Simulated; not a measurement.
# GaSb (F-43m): G0W0 on DFT+U starts

How do the start's gap and the G0W0 gap of GaSb (F-43m) follow the U on Ga d?

Program: an electronic-structure code. Level of theory: G0W0 on a series of starts, plane waves, PAW. Results are calculated unless marked as measured.

The database entry behind the starting cell differs from later determinations by our own check (about 0.4 % long), so it need not match the best structure at ambient conditions.

**1. The starting structure**

It takes space group F-43m (No. 216, cubic). The conventional cell has a = 6.118 Å, b = 6.118 Å, c = 6.118 Å, α = 90.00°, β = 90.00°, γ = 90.00°. Ga has 4 Sb at 2.65 Å nearest. Sb has 4 Ga at 2.65 Å nearest. Farther neighbours are not listed.

The cell and positions come from the Crystallography Open Database and are kept as given unless a step says otherwise. Spin-orbit coupling is left out unless a step names it.

**2. Start r2SCAN**

Now the one-shot GW correction: screening in the RPA, then the self-energy of the levels asked for. This step takes PAW set soft_1 files.

This step: G0W0 on r2SCAN, plane waves, PAW; PAW set soft_1.

File input.yaml:

```yaml
crystal:
  lattice:
    - [0.0, 3.059, 3.059]
    - [3.059, 0.0, 3.059]
    - [3.059, 3.059, 0.0]
  atoms:
    - { symbol: Ga, position: [0.0, 0.0, 0.0] }
    - { symbol: Sb, position: [0.25, 0.25, 0.25] }
kpoints:
  mp_grid: { grid: [6, 6, 6] }
hamiltonian:
  xc: r2scan
  pseudopotentials: { kind: paw, paw: { folder: soft_1 } }
scf:
  occupations: { method: fixed }
gw:
  n_empty_bands: 238
  ecut_chi: 150.0
  qp_bands: [v2, c2]
  qp_kpoints: band_edges
  screening: { model: contour_deformation }
```

On the command line:

```
> dft run input.yaml --threads 3 --pin off --max-ram 92160MiB --backend cuda --events-out ev --progress --plain --runs-dir out --devices 1 --max-vram 13GiB
```

Numbers of over 12 decimals in the logs are rounded to 6 here.

The log of the run:

```text
GPUs: using 1 of 1 available (devices: 1).
Engine: dft, x86_64-unknown-linux-gnu
Pseudopotentials: kind: paw
Pseudopotential: Ga, paw, valence charge 13, recommended cutoff 500 eV (meta_gga), soft_1/Ga.paw
Pseudopotential: Sb, paw, valence charge 15, recommended cutoff 500 eV (meta_gga), soft_1/Sb.paw
Functional definition: r2SCAN
  parameter k0 = 0.174
  parameter k1 = 0.065
  parameter a1 = 4.9479
  exchange = r2scan_x(k0 = k0, k1 = k1, a1 = a1)
  correlation = r2scan_c
device memory: the entry about to start is reckoned to put 0.8 GiB on a device that reports 26.7 GiB free (of which the cap on the GPU budget leaves the run 13.0 GiB)
GPU FFT provider: cuFFT
GPU libraries: cuBLAS 13.8.2, cuFFT 12.4.0, cuSOLVER 12.3.4
Crystal: 2 atoms, lattice volume = 57.249 Å³
Basis set: ecut = 500 eV, 1459 PW (Γ), exchange–correlation on 128×128×128 points (64 copies of the dense FFT grid, shifted against one another)
Bands: 18, of which v1, the nominal top of the filled ones, is band 14 counted from 1 (13 counted from 0)
Symmetry: 24 space group operations
Space group: F-43m (ITA 216), of the structure as read, at distance tolerance 3.9e-5 Å
k-points: 16 of 216 (time reversal used)
Non-local potential: Ga, projectors of the file, l = 0: 2, l = 1: 2, l = 2: 3, l = 3: 1
Non-local potential: Sb, projectors of the file, l = 0: 2, l = 1: 2, l = 2: 2, l = 3: 1
PAW form: soft (Blöchl's): semilocal exchange-correlation on the pseudo side does not see the compensation charge
PAW frozen core: Ga, regenerated for the run's functional (the file was generated under x = pbe(κ = 0.804, μ = 0.219515), c = pbe(β = 0.066725))
PAW frozen core: Sb, regenerated for the run's functional (the file was generated under x = pbe(κ = 0.804, μ = 0.219515), c = pbe(β = 0.066725))
PAW one-centre angular grid: Ga, 590 points (default); XC on 160 Gauss nodes
PAW one-centre angular grid: Sb, 590 points (default); XC on 160 Gauss nodes
Initial density: superposition of atomic densities (chi_scale 0.1, normalization cell, long waves kept (reshape's long-wave potential 0.00 eV rms))
Initial wavefunctions: pseudopotential atomic-orbital guess
GPU buffer pool allocated for 32768 grid points (all kernels)
GPU transforms: local potential and band sums: pruned to the plane-wave sphere, on 32×32×32
Functional: x = r2scan, c = r2scan; τ floored in thin density (d = 2e-4 eV/Å³)
iter 1 solved again at ethr=1.73e-3 eV; its pass at ethr=3.10e-3 eV (dr2=4.86e-1 eV) is discarded
SCF iter   1: F=—  HF=-10289.865827 eV  |F-HF|=—  |Δ(HF+E_count)|=         —  Δρ=3.70e-2  dr2=4.84e-1  dr2_τ=4.90e-3  ethr=1.73e-3  ⟨swp⟩=1.0  Hψ=1682  notcnv=0  defer=22
preconditioner: auto → none  [insulator: Δε(μ)=0.161 eV  Ē_g=15.583 eV  n_scr=14 (ndim 8)  ℏωp=20.8 eV  f_vac=0.007  ε∞_Penn≈2.8]
SCF iter   2: F=—  HF=-10289.895506 eV  |F-HF|=—  |Δ(HF+E_count)|=   2.97e-2  Δρ=1.71e-2  dr2=8.81e-2  dr2_τ=8.96e-4  ethr=1.73e-3  ⟨swp⟩=2.6  Hψ=435  notcnv=0  defer=25
SCF iter   3: F=—  HF=-10289.923885 eV  |F-HF|=—  |Δ(HF+E_count)|=   2.84e-2  Δρ=7.40e-3  dr2=2.45e-2  dr2_τ=1.52e-4  ethr=3.14e-4  ⟨swp⟩=2.1  Hψ=599  notcnv=0  defer=27
SCF iter   4: F=—  HF=-10289.912793 eV  |F-HF|=—  |Δ(HF+E_count)|=   1.11e-2  Δρ=7.27e-4  dr2=1.46e-4  dr2_τ=5.26e-6  ethr=8.76e-5  ⟨swp⟩=2.9  Hψ=492  notcnv=0  defer=27
SCF iter   5: F=—  HF=-10289.912868 eV  |F-HF|=—  |Δ(HF+E_count)|=   7.49e-5  Δρ=3.48e-4  dr2=2.45e-5  dr2_τ=5.23e-7  ethr=5.22e-7  ⟨swp⟩=2.0  Hψ=540  notcnv=0  defer=27
SCF iter   6: F=—  HF=-10289.912877 eV  |F-HF|=—  |Δ(HF+E_count)|=   8.97e-6  Δρ=3.84e-5  dr2=5.92e-7  dr2_τ=1.16e-8  ethr=8.75e-8  ⟨swp⟩=2.0  Hψ=512  notcnv=0  defer=23
SCF iter   7: F=-10289.912877 eV  HF=-10289.912877 eV  |F-HF|=1.67e-8  |Δ(HF+E_count)|=   9.07e-8  Δρ=1.07e-5  dr2=3.41e-8  dr2_τ=5.88e-10  ethr=3.57e-10  ⟨swp⟩=6.1  Hψ=1355  notcnv=0
SCF 1 converged in 7 iterations: F = -10289.912877 eV  dr2 = 3.41e-8
[...]
device memory: the entry about to start is reckoned to put 0.4 GiB on a device that reports 25.9 GiB free (of which the cap on the GPU budget leaves the run 13.0 GiB)
NSCF: frozen V_eff on 1 k-points
SCF converged after 7 iterations
Free energy (F): -10289.912877 eV
Harris-Foulkes:  -10289.912877 eV  (|F-HF|=1.67e-8)
Internal energy: -10289.912877 eV  (E = F + TS)
E sigma→0 (E₀):  -10289.912877 eV
Fermi energy:    7.639118 eV
--- Per-component energies (eV) ---
  E_band       = -276.168428
  E_kinetic    = 273.689647
  E_local      = -3381.909700  (includes V_loc(G=0)·N_el)
  E_nonlocal   = 299.715573
  E_hartree    = 1734.538954
  E_xc         = -147.121989
  E_vxc        = -151.484139  (∫ρ·V_xc dr)
  E_paw        = -6574.759296  (= ΣΔE_a)
  E_vpaw       = -793.879052  (= ΣTr[D̂ρ^β])
  E_aug_tail   = 0.000080  (compensation charges beyond the density's cutoff)
  E_vtau       = 8.618319  (kinetic-family band-sum trace: ∫τ·v_τ [+ j·A + Jᵃ·Aᵃ] dr)
  E_ewald      = -2493.919138
  E_core_change = -0.147008  (= ΣΔE_core)
  E_smearing   = -0.000000  (= −TS)
  E_closure    = 0.000000  (closes the sum)
  Σ components = -10289.912877   (vs F -10289.912877, Δ=0.00e0)
--- Band table (eV; the first three rows and the last of 16) ---
  k-point 0: bands = [... 10 lower, -4.2861, 7.6391, 7.6391, 7.6391, 8.1100, 10.6314, 10.6314, 10.6314]
  k-point 1: bands = [... 10 lower, -3.9880, 4.9461, 7.2190, 7.2190, 8.9572, 11.2018, 11.2018, 11.9636]
  k-point 2: bands = [... 10 lower, -3.1924, 2.3311, 6.6474, 6.6474, 8.5310, 11.6838, 11.6838, 14.5572]
  k-point 15: bands = [... 10 lower, -1.6456, 0.7154, 4.3340, 4.5135, 10.4831, 10.7619, 14.1581, 14.2171]
--- G₀W₀: contour deformation, 8 samples at zero and on the imaginary axis and 2 off it, 216 q-points, 238 empty bands' worth ---
  eigenvalues of the whole cell's RPA ε∞ on this k-mesh (on a slab, of 1 + 4πα/V) = 57.3379, 57.3379, 57.3379; static W/v taken at q = 0 is 0.017440
  bands read: the sum over 252 bands ends inside a degenerate multiplet in 1 slot, whose members it reads at an even weight; the widest, k=4: bands 252 to 253 (counted from 1) at 1/2 each
  gw.qp_kpoints: band_edges: 8 of 16 stored k-points solved, in 1 pass; an edge of the gap read off the rows below is read off those points alone
    valence top: of the k-points left out ik 8 came nearest to being solved in a further pass, in band 14 (counted from 1, as in the quasiparticle table): it holds the edge there only if its correction is more favourable than any solved in that band by at least 0.576 eV; those differ by 0.010 eV
    conduction bottom: of the k-points left out ik 10 came nearest to being solved in a further pass, in band 15 (counted from 1, as in the quasiparticle table): it holds the edge there only if its correction is more favourable than any solved in that band by at least 0.921 eV; those differ by 0.150 eV
    ik  band        ε_KS         Σx   Σc(E_QP)       V_xc       Z   E_QP_lin       E_QP  E_QP is
     0    13      7.6391   -15.3610     0.6201   -14.3990  0.7591     7.2889     7.2972  root
     0    14      7.6391   -15.3610     0.6201   -14.3990  0.7591     7.2889     7.2972  root
     0    15      8.1100   -12.0486    -3.7866   -15.8780  0.7644     8.1529     8.1528  root
     0    16     10.6314    -7.6885    -4.0044   -11.6918  0.7500    10.6304    10.6304  root
     1    13      7.2190   -15.0327     0.7211   -13.9735  0.7560     6.8727     6.8809  root
     1    14      7.2190   -15.0327     0.7211   -13.9735  0.7560     6.8727     6.8809  root
     1    15      8.9572    -9.9877    -3.7127   -13.7022  0.7611     8.9590     8.9590  root
     1    16     11.2018    -7.8422    -4.1683   -11.9939  0.7442    11.1853    11.1853  root
     2    13      6.6474   -14.9099     0.9581   -13.6083  0.7507     6.2952     6.3039  root
     2    14      6.6474   -14.9099     0.9581   -13.6083  0.7507     6.2952     6.3039  root
     2    15      8.5310    -9.5070    -3.6220   -13.1006  0.7646     8.5027     8.5026  root
     2    16     11.6838    -7.3552    -4.3138   -11.6141  0.7400    11.6290    11.6288  root
     3    13      6.4272   -14.9044     1.0571   -13.5010  0.7486     6.0718     6.0809  root
     3    14      6.4272   -14.9044     1.0571   -13.5010  0.7486     6.0718     6.0809  root
[...]
9    16     10.0406    -6.9118    -3.9373   -10.6985  0.7612     9.8910     9.8900  root
    12    13      4.9468   -14.4644     1.6530   -12.4671  0.7260     4.5928     4.6026  root
    12    14      4.9468   -14.4644     1.6530   -12.4671  0.7260     4.5928     4.6026  root
    12    15      8.7717    -7.6981    -3.5383   -11.1341  0.7661     8.6699     8.6694  root
    12    16      9.1285    -6.4866    -3.6592    -9.9528  0.7703     8.9371     8.9355  root
```

Elapsed: 29 s, on 1 × NVIDIA H100 80GB HBM3 (shared by 6 runs) with 3 threads of AMD EPYC 7R13 (Zen 3), shared host; peak memory 1.4 GiB.

Numbers from this step:

```
bands summed                                 : 252
RPA ε∞ on this mesh (eigenvalues)            : 57.34, 57.34, 57.34
plane waves in the screening matrix          : 259
q-points in the mesh                         : 216
G0W0 gap on the mesh                         : 0.8556 eV
k of the valence top                         : 0, 0, 0
k of the conduction bottom                   : 0, 0, 0
starting gap on the mesh                     : 0.4709 eV
Z at the valence top                         : 0.7591
Z at the conduction bottom                   : 0.7644
least direct G0W0 gap on the computed points : 0.8556 eV
```

The gap on the mesh goes from 0.47 eV to 0.86 eV, a correction of +0.38 eV. Between the two edge states, bare exchange in place of the xc potential would open the gap by 4.79 eV, and correlation takes back 4.41 eV.

**3. Start r2SCAN+U(Ga-d,2)**

A Hubbard term shifts the chosen shell in the start, and with it the screening and the orbitals.

This step: G0W0 on r2SCAN+U, plane waves, PAW; PAW set soft_1.

input.yaml, as its differences from that of step 2:

```diff
@@ -12,2 +12,5 @@
   xc: r2scan
+  hubbard:
+    projectors: ortho-atomic
+    sites: [{ species: Ga, l: d, u_eff: 2.0 }]
   pseudopotentials: { kind: paw, paw: { folder: soft_1 } }
```

The log of the run:

```text
GPUs: using 1 of 1 available (devices: 1).
[...]
GPU FFT provider: cuFFT
GPU libraries: cuBLAS 13.8.2, cuFFT 12.4.0, cuSOLVER 12.3.4
Crystal: 2 atoms, lattice volume = 57.249 Å³
Basis set: ecut = 500 eV, 1459 PW (Γ), exchange–correlation on 128×128×128 points (64 copies of the dense FFT grid, shifted against one another)
Bands: 18, of which v1, the nominal top of the filled ones, is band 14 counted from 1 (13 counted from 0)
[... 1 set-up line left out ...]
[...]
k-points: 16 of 216 (time reversal used)
[...]
GPU buffer pool allocated for 32768 grid points (all kernels)
[...]
SCF iter   7: F=-10289.906607 eV  HF=-10289.906607 eV  |F-HF|=5.53e-9  |Δ(HF+E_count)|=   2.68e-8  Δρ=9.92e-6  dr2=3.00e-8  dr2_τ=5.14e-10  ethr=3.57e-10  ⟨swp⟩=6.6  Hψ=1350  notcnv=0
SCF 1 converged in 7 iterations: F = -10289.906607 eV  dr2 = 3.00e-8
[...]
Occupation matrices written to <dir>
[...]
0    13      7.6357   -15.3182     0.6129   -14.3660  0.7593     7.2883     7.2964  root
     0    14      7.6357   -15.3182     0.6129   -14.3660  0.7593     7.2883     7.2964  root
     0    15      8.1127   -12.0454    -3.7858   -15.8757  0.7647     8.1572     8.1571  root
     0    16     10.6322    -7.6802    -4.0046   -11.6848  0.7503    10.6323    10.6323  root
     1    13      7.2161   -14.9967     0.7148   -13.9459  0.7563     6.8723     6.8802  root
     1    14      7.2161   -14.9967     0.7148   -13.9459  0.7563     6.8723     6.8802  root
     1    15      8.9583    -9.9789    -3.7132   -13.6956  0.7614     8.9619     8.9619  root
     1    16     11.2023    -7.8305    -4.1689   -11.9842  0.7443    11.1871    11.1871  root
[...]
12    13      4.9466   -14.4548     1.6500   -12.4603  0.7262     4.5925     4.6022  root
    12    14      4.9466   -14.4548     1.6500   -12.4603  0.7262     4.5925     4.6022  root
    12    15      8.7714    -7.6800    -3.5398   -11.1193  0.7664     8.6713     8.6709  root
    12    16      9.1280    -6.4681    -3.6607    -9.9366  0.7706     8.9373     8.9358  root
[key lines of the parts left out:]
SCF converged after 7 iterations
Free energy (F): -10289.906607 eV
Fermi energy:    7.635651 eV
```

Run time: 37 s. Hardware: 1 × NVIDIA H100 80GB HBM3 (shared by 6 runs) with 3 threads; peak memory 1.4 GiB.

This step gave:

- bands summed: 252
- RPA ε∞ on this mesh (eigenvalues): 55.83, 55.83, 55.83
- plane waves in the screening matrix: 259
- q-points in the mesh: 216
- G0W0 gap on the mesh: 0.8607 eV
- k of the valence top: 0, 0, 0
- k of the conduction bottom: 0, 0, 0
- starting gap on the mesh: 0.4770 eV
- Z at the valence top: 0.7593
- Z at the conduction bottom: 0.7647
- least direct G0W0 gap on the computed points: 0.8607 eV

Against the run with 6×6×6 mesh, 238 empty bands, screening to 150 eV, PAW set soft_1 files on r2SCAN, the gap moves by +0.005 eV.

**4. Start r2SCAN+U(Ga-d,8)**

input.yaml, as its differences from that of step 3:

```diff
@@ -14,3 +14,3 @@
     projectors: ortho-atomic
-    sites: [{ species: Ga, l: d, u_eff: 2.0 }]
+    sites: [{ species: Ga, l: d, u_eff: 8.0 }]
   pseudopotentials: { kind: paw, paw: { folder: soft_1 } }
```

The log of the run:

```text
GPUs: using 1 of 1 available (devices: 1).
[...]
GPU FFT provider: cuFFT
GPU libraries: cuBLAS 13.8.2, cuFFT 12.4.0, cuSOLVER 12.3.4
Crystal: 2 atoms, lattice volume = 57.249 Å³
Basis set: ecut = 500 eV, 1459 PW (Γ), exchange–correlation on 128×128×128 points (64 copies of the dense FFT grid, shifted against one another)
Bands: 18, of which v1, the nominal top of the filled ones, is band 14 counted from 1 (13 counted from 0)
[...]
1    16     11.2036    -7.8021    -4.1701   -11.9602  0.7451    11.1915    11.1915  root
[...]
12    13      4.9462   -14.4341     1.6436   -12.4453  0.7271     4.5914     4.6010  root
    12    14      4.9462   -14.4341     1.6436   -12.4453  0.7271     4.5914     4.6010  root
    12    15      8.7707    -7.6372    -3.5429   -11.0839  0.7670     8.6748     8.6744  root
    12    16      9.1266    -6.4236    -3.6640    -9.8974  0.7713     8.9378     8.9364  root
[key lines of the parts left out:]
SCF converged after 7 iterations
Free energy (F): -10289.890600 eV
Fermi energy:    7.627288 eV
```

Wall time 35 s (1 × NVIDIA H100 80GB HBM3 (shared by 6 runs) with 3 threads); peak memory 1.4 GiB.

This step gave:

```
bands summed                                 : 252
RPA ε∞ on this mesh (eigenvalues)            : 52.45, 52.45, 52.45
plane waves in the screening matrix          : 259
G0W0 gap on the mesh                         : 0.8758 eV
k of the valence top                         : 0, 0, 0
k of the conduction bottom                   : 0, 0, 0
starting gap on the mesh                     : 0.4918 eV
least direct G0W0 gap on the computed points : 0.8758 eV
```

Against the run with 6×6×6 mesh, 238 empty bands, screening to 150 eV, PAW set soft_1 files on r2SCAN+U(Ga-d,2), the gap moves by +0.015 eV.

**5. Start r2SCAN+U(Ga-d,10)**

input.yaml, as its differences from that of step 4:

```diff
@@ -14,3 +14,3 @@
     projectors: ortho-atomic
-    sites: [{ species: Ga, l: d, u_eff: 8.0 }]
+    sites: [{ species: Ga, l: d, u_eff: 10.0 }]
   pseudopotentials: { kind: paw, paw: { folder: soft_1 } }
```

The log of the run:

```text
GPUs: using 1 of 1 available (devices: 1).
[...]
GPU FFT provider: cuFFT
GPU libraries: cuBLAS 13.8.2, cuFFT 12.4.0, cuSOLVER 12.3.4
Crystal: 2 atoms, lattice volume = 57.249 Å³
Basis set: ecut = 500 eV, 1459 PW (Γ), exchange–correlation on 128×128×128 points (64 copies of the dense FFT grid, shifted against one another)
Bands: 18, of which v1, the nominal top of the filled ones, is band 14 counted from 1 (13 counted from 0)
[...]
1    16     11.2039    -7.7944    -4.1703   -11.9535  0.7453    11.1928    11.1928  root
[...]
12    13      4.9461   -14.4291     1.6420   -12.4415  0.7272     4.5910     4.6006  root
    12    14      4.9461   -14.4291     1.6420   -12.4415  0.7272     4.5910     4.6006  root
    12    15      8.7705    -7.6259    -3.5435   -11.0743  0.7672     8.6758     8.6754  root
    12    16      9.1263    -6.4116    -3.6648    -9.8866  0.7715     8.9379     8.9365  root
[key lines of the parts left out:]
SCF converged after 7 iterations
Free energy (F): -10289.886021 eV
Fermi energy:    7.625040 eV
```

Run time: 30 s. Hardware: 1 × NVIDIA H100 80GB HBM3 (shared by 6 runs) with 3 threads; peak memory 1.4 GiB; 37 s of CPU time.

Numbers from this step:

```
bands summed                                 : 252
RPA ε∞ on this mesh (eigenvalues)            : 51.58, 51.58, 51.58
plane waves in the screening matrix          : 259
G0W0 gap on the mesh                         : 0.8806 eV
k of the valence top                         : 0, 0, 0
k of the conduction bottom                   : 0, 0, 0
starting gap on the mesh                     : 0.4959 eV
least direct G0W0 gap on the computed points : 0.8806 eV
```

Against the run with 6×6×6 mesh, 238 empty bands, screening to 150 eV, PAW set soft_1 files on r2SCAN+U(Ga-d,8), the gap moves by +0.005 eV.

**6. The series**

All with 6×6×6 mesh, 238 empty bands, screening to 150 eV, PAW set soft_1 files. Times are wall times on 1 × NVIDIA H100 80GB HBM3 (shared by 6 runs) with 3 threads of AMD EPYC 7R13 (Zen 3), shared host, good to a factor of about two.

| U on Ga d (eV) | starting gap (eV) | G0W0 gap (eV) | shift (eV) | mean RPA ε∞ | time |
| --- | --- | --- | --- | --- | --- |
| 0 | 0.47 | 0.86 | +0.38 | 57.34 | 29 s |
| 2 | 0.48 | 0.86 | +0.38 | 55.83 | 37 s |
| 8 | 0.49 | 0.88 | +0.38 | 52.45 | 35 s |
| 10 | 0.50 | 0.88 | +0.38 | 51.58 | 30 s |

**7. What came out**

* r2SCAN: start 0.47 eV, G0W0 0.86 eV
* r2SCAN+U(Ga-d,2): start 0.48 eV, G0W0 0.86 eV
* r2SCAN+U(Ga-d,8): start 0.49 eV, G0W0 0.88 eV
* r2SCAN+U(Ga-d,10): start 0.50 eV, G0W0 0.88 eV
* known limits: not at the basis limit; mesh may overstate the screening; no spin-orbit coupling; coarse k mesh

**Reading.** From 0 to 10 eV the starting gap changes by +0.02 eV and the G0W0 gap by +0.02 eV, while the mean ε∞ goes from 57.34 to 51.58. The correction stays positive over the whole series, so no start here reproduces itself. Bands and cutoff are finite, so the gap is not at the basis limit. The miss can reach some tenths of an eV and take either sign; the mesh is an error of its own. The 6×6×6 mesh is coarse for this cell (its supercell is 26 Å along the shortest edge). The RPA ε∞ on it, from the r2SCAN start, is 57.34; such meshes misread the long-range screening, most where the gap is narrow. The RPA ε∞ on this mesh reaches over 25; with a narrow direct gap a coarse mesh can overstate it, and the correction is then too small. The many-body steps are scalar-relativistic: spin-orbit coupling is not in them.

[Paths, hosts, dates, memory and timing lines, banners, echoed tables and standing remarks are left out of the program output.]

[Logs are printed without paths, hosts, clocks, repeated set-up lines and the standing remarks that a program may print on its own settings, such as how far it seeks lower states.]

[Runs of the session that timed out or met a known fault of the program may be left out.]

[Cells called generated may have been cut or substituted from an entry of the Crystallography Open Database or the Materials Project.]

[Hosts, paths, dates, database ids (printed as entryN), source tags and the programs' standing remarks are cut or masked in the printed files.]
